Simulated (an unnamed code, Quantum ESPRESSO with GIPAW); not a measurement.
# C_Q, η_Q and the second-order shift of 17O in BaH4I2O2

A plane-wave PAW calculation (PBEsol, the unnamed code) gives this electric field gradient, in 10²¹ V/m² and Cartesian axes, at one O site of BaH4I2O2 (atom 7; water; 4 neighbours; site symmetry 1):

```
      8.7850        1.9477        7.7504
      1.9477       -0.9552       -4.8815
      7.7504       -4.8815       -7.8297
```

17O has spin 5/2, Q = -0.02558 barn and |γ|/2π = 5.7742 MHz/T. The cell is the C2/c form of a database entry, atoms relaxed, static and at 0 K, with no spin-orbit coupling beside its heavy atoms. The PAW files were made for PBE.

**Task.** Find C_Q, η_Q and ν_Q, and the shift and width of the central transition under fast MAS at 9.4 T and 11.7 T.

1. The tensor is symmetric and traceless. Its eigenvalues, ordered by size, are V_xx = 1.3100, V_yy = 11.8391 and V_zz = -13.1490.

2. η_Q = (V_xx − V_yy)/V_zz = 0.801.

3. C_Q = eQV_zz/h. One unit of 10²¹ V/m² with one barn gives 24.18 MHz, so C_Q = 24.18 × −0.02558 × −13.1490 = 8.133 MHz. A spectrum shows its size, not its sign.

4. ν_Q = 3C_Q/[2I(2I−1)] = 1.220 MHz in size, and P_Q = |C_Q|√(1 + η²/3) = 8.960 MHz.

5. The resonances lie at ν0 = 54.28 and 67.56 MHz, so ν_Q/ν0 is 0.022 at most and second order holds. The centre of gravity moves by δ_Q = −(3/40)(P_Q/ν0)² F × 10⁶ ppm, with F = [I(I+1) − 3/4]/[I²(2I−1)²] = 0.08: -164 ppm at 9.4 T and -106 ppm at 11.7 T.

6. Summing the second-order term over orientations gives a full width of 371 ppm (20 kHz) and 239 ppm (16 kHz). In ppm both fall as 1/B²: (9.4/11.7)² = 0.645. The spinning rate must pass the static width for this shape to show cleanly.

Run time: 7.7 s on 4 threads of Arm Neoverse V1, shared host (unnamed code, SCF and fields at the nuclei, PBEsol, BaH4I2O2, 18 atoms, k-mesh 3×3×3, cutoff 420 eV).

[Banner, clock, file and message-heading lines were taken out of the pw.x and gipaw.x logs.]

[Logs are printed without paths, hosts, clocks, repeated set-up lines and the standing remarks that a program may print on its own settings, such as how far it seeks lower states.]

[Hosts, paths, dates, database ids (printed as entryN), source tags and the programs' standing remarks are cut or masked in the printed files.]

[This study's Quantum ESPRESSO runs used a patched development version (8.0dev).]
